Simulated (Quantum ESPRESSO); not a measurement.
# Li2O (Fm-3m): what a setting does to the phonons, part 4 of 9

Aim: how the phonons of Li2O (Fm-3m) move with one setting, and at what cost.

Quantum ESPRESSO 7.5; DFT LDA, scalar-relativistic, plane waves, PseudoDojo norm-conserving pseudopotentials.

So far. Step 16 (Zone-centre response, cutoff 84 Ry): The highest optical mode without the LO-TO term lies at 562.9 cm⁻¹, +0.8 from the run before, and the lowest at 481.1 cm⁻¹. Step 18 (Linear response at Γ, cutoff 105 Ry): The highest optical mode without the LO-TO term lies at 562.9 cm⁻¹, +0.0 from the run before, and the lowest at 481.1 cm⁻¹. The relaxed cell has a = 4.491 Å (conventional setting).

### 19. The series together: ecutwfc

No sum rule. Series, by row:

| ecutwfc (Ry) | mode 1 (cm⁻¹) | mode 2 (cm⁻¹) | mode 3 (cm⁻¹) | mode 4 (cm⁻¹) | mode 5 (cm⁻¹) | mode 6 (cm⁻¹) | mode 7 (cm⁻¹) | mode 8 (cm⁻¹) | mode 9 (cm⁻¹) | mean ε∞ | pressure (GPa) | CPU time (s) |
| --- | --- | --- | --- | --- | --- | --- | --- | --- | --- | --- | --- | --- |
| 29 | -21.72 | -21.72 | -21.72 | 658.2 | 658.2 | 658.2 | 664.6 | 664.6 | 664.6 | 3.062 | -273.8 | 103.5 |
| 42 | 19.61 | 19.61 | 19.61 | 417.2 | 417.2 | 417.2 | 539.1 | 539.1 | 539.1 | 2.935 | -91.35 | 108.1 |
| 55 | -6.65 | -6.65 | -6.65 | 493.9 | 493.9 | 493.9 | 568 | 568 | 568 | 2.903 | -18.53 | 198.5 |
| 67 | -1.9 | -1.9 | -1.9 | 479.2 | 479.2 | 479.2 | 562.1 | 562.1 | 562.1 | 2.898 | -2.59 | 236.5 |
| 84 | 2.5 | 2.5 | 2.5 | 481.1 | 481.1 | 481.1 | 562.9 | 562.9 | 562.9 | 2.897 | -0.03 | 350.8 |
| 105 | 3.12 | 3.12 | 3.12 | 481.1 | 481.1 | 481.1 | 562.9 | 562.9 | 562.9 | 2.897 | 0.01 | 550.7 |

Shifts of the modes along the series. Frequency less that of the tightest run against ecutwfc:

| ecutwfc (Ry) | optical mode 1 (cm⁻¹) | optical mode 4 (cm⁻¹) |
| --- | --- | --- |
| 29.0 | 177 | 102 |
| 42.0 | -63.9 | -23.8 |
| 55.0 | 12.8 | 5.15 |
| 67.0 | -1.92 | -0.8 |
| 84.0 | -0.02 | -0.01 |
| 105.0 | 0 | 0 |

The loosest runs are far off; in its optical modes the run next to the reference lies 0.02 cm⁻¹ from it.

### 20. Ground state, k mesh 2×2×2

File scf.in:

```
&control
   calculation = 'scf'
   prefix = 'x'
   outdir = './tmp'
   pseudo_dir = './pseudo'
   tprnfor = .true.
   tstress = .true.
/
&system
   ibrav = 0
   nat = 3
   ntyp = 2
   ecutwfc = 84.0
   occupations = 'fixed'
   nbnd = 8
/
&electrons
   conv_thr = 1.0d-12
   mixing_beta = 0.7
   electron_maxstep = 100
/
ATOMIC_SPECIES
 Li      6.9400  Li.upf
 O      15.9990  O.upf
CELL_PARAMETERS angstrom
    -2.245495710    0.000000000    2.245495710
     0.000000000    2.245495710    2.245495710
    -2.245495710    2.245495710    0.000000000
ATOMIC_POSITIONS crystal
 Li     0.750000000   0.750000000   0.750000000
 Li     0.250000000   0.250000000   0.250000000
 O      0.000000000   0.000000000   0.000000000
K_POINTS automatic
 2 2 2 0 0 0
```

Launch:

```sh
$ OMP_NUM_THREADS=1 mpirun -n 4 pw.x -nk 2 -in scf.in > scf.out
```

The program printed:

```text
[banners, grids, parts of the stress and lines that vanish by symmetry left out]
[banner, memory and clock lines left out]
Program PWSCF v.7.5

[...]
kinetic-energy cutoff     =      84.0000  Ry
     charge density cutoff     =     336.0000  Ry
     scf convergence threshold =      1.0E-12
[...]
Exchange-correlation= SLA  PW   NOGX NOGC
                           (   1   4   0   0   0   0   0)
[...]
48 Sym. Ops., with inversion, found
[...]
number of k points=     3
[...]
End of self-consistent calculation
[...]
highest occupied, lowest unoccupied level (ev):     3.3321    8.0459
!    total energy              =     -61.72129932 Ry
[...]
convergence has been achieved in  11 iterations
[...]
atom    1 type  1   force =     0.00000000    0.00000000    0.00000000
     atom    2 type  1   force =     0.00000000    0.00000000    0.00000000
     atom    3 type  2   force =     0.00000000    0.00000000   -0.00000000
     Total force =     0.000000     Total SCF correction =     0.000000
[...]
total   stress  (Ry/bohr**3)                   (kbar)     P=       31.79
[...]
XML data file, charge density, pseudopotentials, collected wavefunctions
```

Wall time 1.9 s (4 MPI ranks of Intel Xeon at 2.70GHz, shared host); 6.2 s of CPU time.

### 21. Zone-centre response, k mesh 2×2×2

The response is a sum over the zone, so the k mesh is scanned at a fixed cell.

It starts from a fresh copy of the ground state of step 20.

File ph.in:

```
phonons
&inputph
   prefix = 'x'
   outdir = './tmp'
   fildyn = 's.dyn'
   tr2_ph = 1.0d-18
   epsil = .true.
/
0.000000000000 0.000000000000 0.000000000000
```

Launch:

```sh
$ OMP_NUM_THREADS=1 mpirun -n 4 ph.x -nk 2 -in ph.in > ph.out
```

The program printed:

```text
[banners, grids, parts of the stress and lines that vanish by symmetry left out]
[banner, memory and clock lines left out]
Program PHONON v.7.5

[...]
Exchange-correlation= PW
                           (   1   4   0   0   0   0   0)
[...]
kinetic-energy cut-off    =      84.0000  Ry
     charge density cut-off    =     336.0000  Ry
     convergence threshold     =      1.0E-18
[...]
Exchange-correlation= PW
                           (   1   4   0   0   0   0   0)
[...]
q = (   0.0000000   0.0000000   0.0000000 )
     49 Sym.Ops. (with q -> -q+G )
     G cutoff =  306.5009  (   8024 G-vectors)     FFT grid: ( 36, 36, 36)
     number of k points=     3
[...]
Mode symmetry, O_h (m-3m)  point group:
[...]
Dielectric constant
[...]
End of electric fields calculation
          Dielectric constant in cartesian axis
          (       4.243058953       0.000000000      -0.000000000 )
[...]
Effective charges Sum: Mean:       -0.97509
[...]
Effective charges (d Force / dE) in cartesian axis with asr applied:
           atom    1  Li    Mean Z*:        1.23623
[...]
atom    2  Li    Mean Z*:        1.23623
[...]
atom    3  O     Mean Z*:       -2.47247
[...]
q = (    0.000000000   0.000000000   0.000000000 )
[...]
freq (    1) =       0.068171 [THz] =       2.273942 [cm-1]
     freq (    2) =       0.068171 [THz] =       2.273942 [cm-1]
     freq (    3) =       0.068171 [THz] =       2.273942 [cm-1]
     freq (    4) =      11.766145 [THz] =     392.476352 [cm-1]
     freq (    5) =      11.766145 [THz] =     392.476352 [cm-1]
     freq (    6) =      11.766145 [THz] =     392.476352 [cm-1]
     freq (    7) =      17.042891 [THz] =     568.489662 [cm-1]
     freq (    8) =      17.042891 [THz] =     568.489662 [cm-1]
     freq (    9) =      17.042891 [THz] =     568.489662 [cm-1]
[...]
Mode symmetry, O_h (m-3m)  point group:
     freq (   1-   3) =          2.3  [cm-1]   --> T_1u G_15  G_4- I
     freq (   4-   6) =        392.5  [cm-1]   --> T_1u G_15  G_4- I
     freq (   7-   9) =        568.5  [cm-1]   --> T_2g G_25' G_5+ R
```

Elapsed: 10 s, on 4 MPI ranks; 40 s of CPU time.

### 22. Ground state, k mesh 3×3×3

scf.in: that of step 20 with these lines changed.

```diff
@@ -33,2 +33,2 @@
 K_POINTS automatic
- 2 2 2 0 0 0
+ 3 3 3 0 0 0
```

Launch:

```sh
$ OMP_NUM_THREADS=1 mpirun -n 4 pw.x -nk 4 -in scf.in > scf.out
```

The program printed:

```text
[banners, grids, parts of the stress and lines that vanish by symmetry left out]
[banner, memory and clock lines left out]
Program PWSCF v.7.5

[...]
kinetic-energy cutoff     =      84.0000  Ry
     charge density cutoff     =     336.0000  Ry
     scf convergence threshold =      1.0E-12
[...]
Exchange-correlation= SLA  PW   NOGX NOGC
                           (   1   4   0   0   0   0   0)
[...]
48 Sym. Ops., with inversion, found
[...]
number of k points=     4
[...]
End of self-consistent calculation
[...]
highest occupied, lowest unoccupied level (ev):     3.0466    8.8961
!    total energy              =     -61.75214321 Ry
[...]
convergence has been achieved in  12 iterations
[...]
atom    1 type  1   force =    -0.00000000   -0.00000000   -0.00000000
     atom    2 type  1   force =    -0.00000000   -0.00000000    0.00000000
     atom    3 type  2   force =    -0.00000000   -0.00000000    0.00000000
     Total force =     0.000000     Total SCF correction =     0.000000
[...]
total   stress  (Ry/bohr**3)                   (kbar)     P=        1.08
[...]
XML data file, charge density, pseudopotentials, collected wavefunctions
```

Elapsed: 2 s, on 4 MPI ranks.

### 23. Zone-centre response, k mesh 3×3×3

It starts from a fresh copy of the ground state of step 22.

ph.in is that of step 21.

Launch:

```sh
$ OMP_NUM_THREADS=1 mpirun -n 4 ph.x -nk 4 -in ph.in > ph.out
```

The program printed:

```text
[banners, grids, parts of the stress and lines that vanish by symmetry left out]
[banner, memory and clock lines left out]
Program PHONON v.7.5

[...]
Exchange-correlation= PW
                           (   1   4   0   0   0   0   0)
[...]
kinetic-energy cut-off    =      84.0000  Ry
     charge density cut-off    =     336.0000  Ry
     convergence threshold     =      1.0E-18
[...]
Exchange-correlation= PW
                           (   1   4   0   0   0   0   0)
[...]
q = (   0.0000000   0.0000000   0.0000000 )
     49 Sym.Ops. (with q -> -q+G )
     G cutoff =  306.5009  (  16049 G-vectors)     FFT grid: ( 36, 36, 36)
     number of k points=     4
[...]
Mode symmetry, O_h (m-3m)  point group:
[...]
Dielectric constant
[...]
End of electric fields calculation
          Dielectric constant in cartesian axis
          (       3.063597267      -0.000000000      -0.000000000 )
[...]
Effective charges Sum: Mean:       -0.11511
[...]
Effective charges (d Force / dE) in cartesian axis with asr applied:
           atom    1  Li    Mean Z*:        0.92658
[...]
atom    2  Li    Mean Z*:        0.92658
[...]
atom    3  O     Mean Z*:       -1.85317
[...]
q = (    0.000000000   0.000000000   0.000000000 )
[...]
freq (    1) =       0.043280 [THz] =       1.443651 [cm-1]
     freq (    2) =       0.043280 [THz] =       1.443651 [cm-1]
     freq (    3) =       0.043280 [THz] =       1.443651 [cm-1]
     freq (    4) =      14.173275 [THz] =     472.769581 [cm-1]
     freq (    5) =      14.173275 [THz] =     472.769581 [cm-1]
     freq (    6) =      14.173275 [THz] =     472.769581 [cm-1]
     freq (    7) =      16.924766 [THz] =     564.549428 [cm-1]
     freq (    8) =      16.924766 [THz] =     564.549428 [cm-1]
     freq (    9) =      16.924766 [THz] =     564.549428 [cm-1]
[...]
Mode symmetry, O_h (m-3m)  point group:
     freq (   1-   3) =          1.4  [cm-1]   --> T_1u G_15  G_4- I
     freq (   4-   6) =        472.8  [cm-1]   --> T_1u G_15  G_4- I
     freq (   7-   9) =        564.5  [cm-1]   --> T_2g G_25' G_5+ R
```

Wall time 10 s (4 MPI ranks); 39 s of CPU time.

### 24. Ground state, k mesh 4×4×4

scf.in: that of step 22 with these lines changed.

```diff
@@ -33,2 +33,2 @@
 K_POINTS automatic
- 3 3 3 0 0 0
+ 4 4 4 0 0 0
```

Launch:

```sh
$ OMP_NUM_THREADS=1 mpirun -n 4 pw.x -nk 4 -in scf.in > scf.out
```

The program printed:

```text
[banners, grids, parts of the stress and lines that vanish by symmetry left out]
[banner, memory and clock lines left out]
Program PWSCF v.7.5

[...]
kinetic-energy cutoff     =      84.0000  Ry
     charge density cutoff     =     336.0000  Ry
     scf convergence threshold =      1.0E-12
[...]
Exchange-correlation= SLA  PW   NOGX NOGC
                           (   1   4   0   0   0   0   0)
[...]
48 Sym. Ops., with inversion, found
[...]
number of k points=     8
[...]
End of self-consistent calculation
[...]
highest occupied, lowest unoccupied level (ev):     3.0242    8.0046
!    total energy              =     -61.75383701 Ry
[...]
convergence has been achieved in  11 iterations
[...]
atom    1 type  1   force =    -0.00000000   -0.00000000   -0.00000000
     atom    2 type  1   force =    -0.00000000   -0.00000000    0.00000000
     atom    3 type  2   force =     0.00000000    0.00000000   -0.00000000
     Total force =     0.000000     Total SCF correction =     0.000000
[...]
total   stress  (Ry/bohr**3)                   (kbar)     P=       -0.08
[...]
XML data file, charge density, pseudopotentials, collected wavefunctions
```

Elapsed: 2.2 s, on 4 MPI ranks; 8 s of CPU time.

### 25. Zone-centre response, k mesh 4×4×4

It starts from a fresh copy of the ground state of step 24.

ph.in is that of step 23.

Launch:

```sh
$ OMP_NUM_THREADS=1 mpirun -n 4 ph.x -nk 4 -in ph.in > ph.out
```

The program printed:

```text
[banners, grids, parts of the stress and lines that vanish by symmetry left out]
[banner, memory and clock lines left out]
Program PHONON v.7.5

[...]
Exchange-correlation= PW
                           (   1   4   0   0   0   0   0)
[...]
kinetic-energy cut-off    =      84.0000  Ry
     charge density cut-off    =     336.0000  Ry
     convergence threshold     =      1.0E-18
[...]
Exchange-correlation= PW
                           (   1   4   0   0   0   0   0)
[...]
q = (   0.0000000   0.0000000   0.0000000 )
     49 Sym.Ops. (with q -> -q+G )
     G cutoff =  306.5009  (  16049 G-vectors)     FFT grid: ( 36, 36, 36)
     number of k points=     8
[...]
Mode symmetry, O_h (m-3m)  point group:
[...]
Dielectric constant
[...]
End of electric fields calculation
          Dielectric constant in cartesian axis
          (       2.939894242      -0.000000000      -0.000000000 )
[...]
Effective charges Sum: Mean:       -0.02115
[...]
Effective charges (d Force / dE) in cartesian axis with asr applied:
           atom    1  Li    Mean Z*:        0.89614
[...]
atom    2  Li    Mean Z*:        0.89614
[...]
atom    3  O     Mean Z*:       -1.79228
[...]
q = (    0.000000000   0.000000000   0.000000000 )
[...]
freq (    1) =       0.091337 [THz] =       3.046670 [cm-1]
     freq (    2) =       0.091337 [THz] =       3.046670 [cm-1]
     freq (    3) =       0.091337 [THz] =       3.046670 [cm-1]
     freq (    4) =      14.389637 [THz] =     479.986619 [cm-1]
     freq (    5) =      14.389637 [THz] =     479.986619 [cm-1]
     freq (    6) =      14.389637 [THz] =     479.986619 [cm-1]
     freq (    7) =      16.884904 [THz] =     563.219787 [cm-1]
     freq (    8) =      16.884904 [THz] =     563.219787 [cm-1]
     freq (    9) =      16.884904 [THz] =     563.219787 [cm-1]
[...]
Mode symmetry, O_h (m-3m)  point group:
     freq (   1-   3) =          3.0  [cm-1]   --> T_1u G_15  G_4- I
     freq (   4-   6) =        480.0  [cm-1]   --> T_1u G_15  G_4- I
     freq (   7-   9) =        563.2  [cm-1]   --> T_2g G_25' G_5+ R
```

Wall time 16 s (4 MPI ranks); 63 s of CPU time.

### 26. Self-consistent run for the response, k mesh 6×6×6

scf.in: that of step 24 with these lines changed.

```diff
@@ -33,2 +33,2 @@
 K_POINTS automatic
- 4 4 4 0 0 0
+ 6 6 6 0 0 0
```

Launch:

```sh
$ OMP_NUM_THREADS=1 mpirun -n 4 pw.x -nk 4 -in scf.in > scf.out
```

The program printed:

```text
[banners, grids, parts of the stress and lines that vanish by symmetry left out]
[banner, memory and clock lines left out]
Program PWSCF v.7.5

[...]
kinetic-energy cutoff     =      84.0000  Ry
     charge density cutoff     =     336.0000  Ry
     scf convergence threshold =      1.0E-12
[...]
Exchange-correlation= SLA  PW   NOGX NOGC
                           (   1   4   0   0   0   0   0)
[...]
48 Sym. Ops., with inversion, found
[...]
number of k points=    16
[...]
End of self-consistent calculation
[...]
highest occupied, lowest unoccupied level (ev):     3.0201    8.0041
!    total energy              =     -61.75405470 Ry
[...]
convergence has been achieved in  13 iterations
[...]
atom    1 type  1   force =    -0.00000000   -0.00000000    0.00000000
     atom    2 type  1   force =    -0.00000000    0.00000000   -0.00000000
     atom    3 type  2   force =     0.00000000   -0.00000000   -0.00000000
     Total force =     0.000000     Total SCF correction =     0.000000
[...]
total   stress  (Ry/bohr**3)                   (kbar)     P=       -0.24
[...]
XML data file, charge density, pseudopotentials, collected wavefunctions
```

Wall time 2.8 s (4 MPI ranks).

### 27. Linear response at Γ, k mesh 6×6×6

It starts from a fresh copy of the ground state of step 26.

ph.in is that of step 25.

Launch:

```sh
$ OMP_NUM_THREADS=1 mpirun -n 4 ph.x -nk 4 -in ph.in > ph.out
```

The program printed:

```text
[banners, grids, parts of the stress and lines that vanish by symmetry left out]
[banner, memory and clock lines left out]
Program PHONON v.7.5

[...]
Exchange-correlation= PW
                           (   1   4   0   0   0   0   0)
[...]
kinetic-energy cut-off    =      84.0000  Ry
     charge density cut-off    =     336.0000  Ry
     convergence threshold     =      1.0E-18
[...]
Exchange-correlation= PW
                           (   1   4   0   0   0   0   0)
[...]
q = (   0.0000000   0.0000000   0.0000000 )
     49 Sym.Ops. (with q -> -q+G )
     G cutoff =  306.5009  (  16049 G-vectors)     FFT grid: ( 36, 36, 36)
     number of k points=    16
[...]
Mode symmetry, O_h (m-3m)  point group:
[...]
Dielectric constant
[...]
End of electric fields calculation
          Dielectric constant in cartesian axis
          (       2.897731968       0.000000000      -0.000000000 )
[...]
Effective charges Sum: Mean:        0.00017
[...]
Effective charges (d Force / dE) in cartesian axis with asr applied:
           atom    1  Li    Mean Z*:        0.88898
[...]
atom    2  Li    Mean Z*:        0.88898
[...]
atom    3  O     Mean Z*:       -1.77797
[...]
q = (    0.000000000   0.000000000   0.000000000 )
[...]
freq (    1) =       0.045223 [THz] =       1.508462 [cm-1]
     freq (    2) =       0.045223 [THz] =       1.508462 [cm-1]
     freq (    3) =       0.045223 [THz] =       1.508462 [cm-1]
     freq (    4) =      14.422508 [THz] =     481.083085 [cm-1]
     freq (    5) =      14.422508 [THz] =     481.083085 [cm-1]
     freq (    6) =      14.422508 [THz] =     481.083085 [cm-1]
     freq (    7) =      16.874426 [THz] =     562.870263 [cm-1]
     freq (    8) =      16.874426 [THz] =     562.870263 [cm-1]
     freq (    9) =      16.874426 [THz] =     562.870263 [cm-1]
[...]
Mode symmetry, O_h (m-3m)  point group:
     freq (   1-   3) =          1.5  [cm-1]   --> T_1u G_15  G_4- I
     freq (   4-   6) =        481.1  [cm-1]   --> T_1u G_15  G_4- I
     freq (   7-   9) =        562.9  [cm-1]   --> T_2g G_25' G_5+ R
```

Run time: 22 s. Hardware: 4 MPI ranks.

### 28. Ground state, k mesh 8×8×8

scf.in: that of step 26 with these lines changed.

```diff
@@ -33,2 +33,2 @@
 K_POINTS automatic
- 6 6 6 0 0 0
+ 8 8 8 0 0 0
```

Launch:

```sh
$ OMP_NUM_THREADS=1 mpirun -n 4 pw.x -nk 4 -in scf.in > scf.out
```

The program printed:

```text
[banners, grids, parts of the stress and lines that vanish by symmetry left out]
[banner, memory and clock lines left out]
Program PWSCF v.7.5

[...]
kinetic-energy cutoff     =      84.0000  Ry
     charge density cutoff     =     336.0000  Ry
     scf convergence threshold =      1.0E-12
[...]
Exchange-correlation= SLA  PW   NOGX NOGC
                           (   1   4   0   0   0   0   0)
[...]
48 Sym. Ops., with inversion, found
[...]
number of k points=    29
[...]
End of self-consistent calculation
[...]
highest occupied, lowest unoccupied level (ev):     3.0200    8.0040
!    total energy              =     -61.75405750 Ry
[...]
convergence has been achieved in  12 iterations
[...]
atom    1 type  1   force =    -0.00000000   -0.00000000    0.00000000
     atom    2 type  1   force =     0.00000000    0.00000000    0.00000000
     atom    3 type  2   force =     0.00000000    0.00000000    0.00000000
     Total force =     0.000000     Total SCF correction =     0.000000
[...]
total   stress  (Ry/bohr**3)                   (kbar)     P=       -0.25
[...]
XML data file, charge density, pseudopotentials, collected wavefunctions
```

Run time: 5 s. Hardware: 4 MPI ranks.

### 29. Linear response at Γ, k mesh 8×8×8

It starts from a fresh copy of the ground state of step 28.

ph.in is that of step 27.

Launch:

```sh
$ OMP_NUM_THREADS=1 mpirun -n 4 ph.x -nk 4 -in ph.in > ph.out
```

The program printed:

```text
[banners, grids, parts of the stress and lines that vanish by symmetry left out]
[banner, memory and clock lines left out]
Program PHONON v.7.5

[...]
Exchange-correlation= PW
                           (   1   4   0   0   0   0   0)
[...]
kinetic-energy cut-off    =      84.0000  Ry
     charge density cut-off    =     336.0000  Ry
     convergence threshold     =      1.0E-18
[...]
Exchange-correlation= PW
                           (   1   4   0   0   0   0   0)
[...]
q = (   0.0000000   0.0000000   0.0000000 )
     49 Sym.Ops. (with q -> -q+G )
     G cutoff =  306.5009  (  16049 G-vectors)     FFT grid: ( 36, 36, 36)
     number of k points=    29
[...]
Mode symmetry, O_h (m-3m)  point group:
[...]
Dielectric constant
[...]
End of electric fields calculation
          Dielectric constant in cartesian axis
          (       2.896838794      -0.000000000       0.000000000 )
[...]
Effective charges Sum: Mean:        0.00035
[...]
Effective charges (d Force / dE) in cartesian axis with asr applied:
           atom    1  Li    Mean Z*:        0.88888
[...]
atom    2  Li    Mean Z*:        0.88888
[...]
atom    3  O     Mean Z*:       -1.77776
[...]
q = (    0.000000000   0.000000000   0.000000000 )
[...]
freq (    1) =       0.012195 [THz] =       0.406770 [cm-1]
     freq (    2) =       0.012195 [THz] =       0.406770 [cm-1]
     freq (    3) =       0.012195 [THz] =       0.406770 [cm-1]
     freq (    4) =      14.423064 [THz] =     481.101634 [cm-1]
     freq (    5) =      14.423064 [THz] =     481.101634 [cm-1]
     freq (    6) =      14.423064 [THz] =     481.101634 [cm-1]
     freq (    7) =      16.874020 [THz] =     562.856705 [cm-1]
     freq (    8) =      16.874020 [THz] =     562.856705 [cm-1]
     freq (    9) =      16.874020 [THz] =     562.856705 [cm-1]
[...]
Mode symmetry, O_h (m-3m)  point group:
     freq (   1-   3) =          0.4  [cm-1]   --> T_1u G_15  G_4- I
     freq (   4-   6) =        481.1  [cm-1]   --> T_1u G_15  G_4- I
     freq (   7-   9) =        562.9  [cm-1]   --> T_2g G_25' G_5+ R
```

Run time: 43 s. Hardware: 4 MPI ranks; 2.9 min of CPU time.

[end of part 4 of 9]

[Host names and launcher messages were left out of these logs when they were recorded.]

[Logs are printed without paths, hosts, clocks, repeated set-up lines and the standing remarks that a program may print on its own settings, such as how far it seeks lower states.]

[Hosts, paths, dates, database ids (printed as entryN), source tags and the programs' standing remarks are cut or masked in the printed files.]
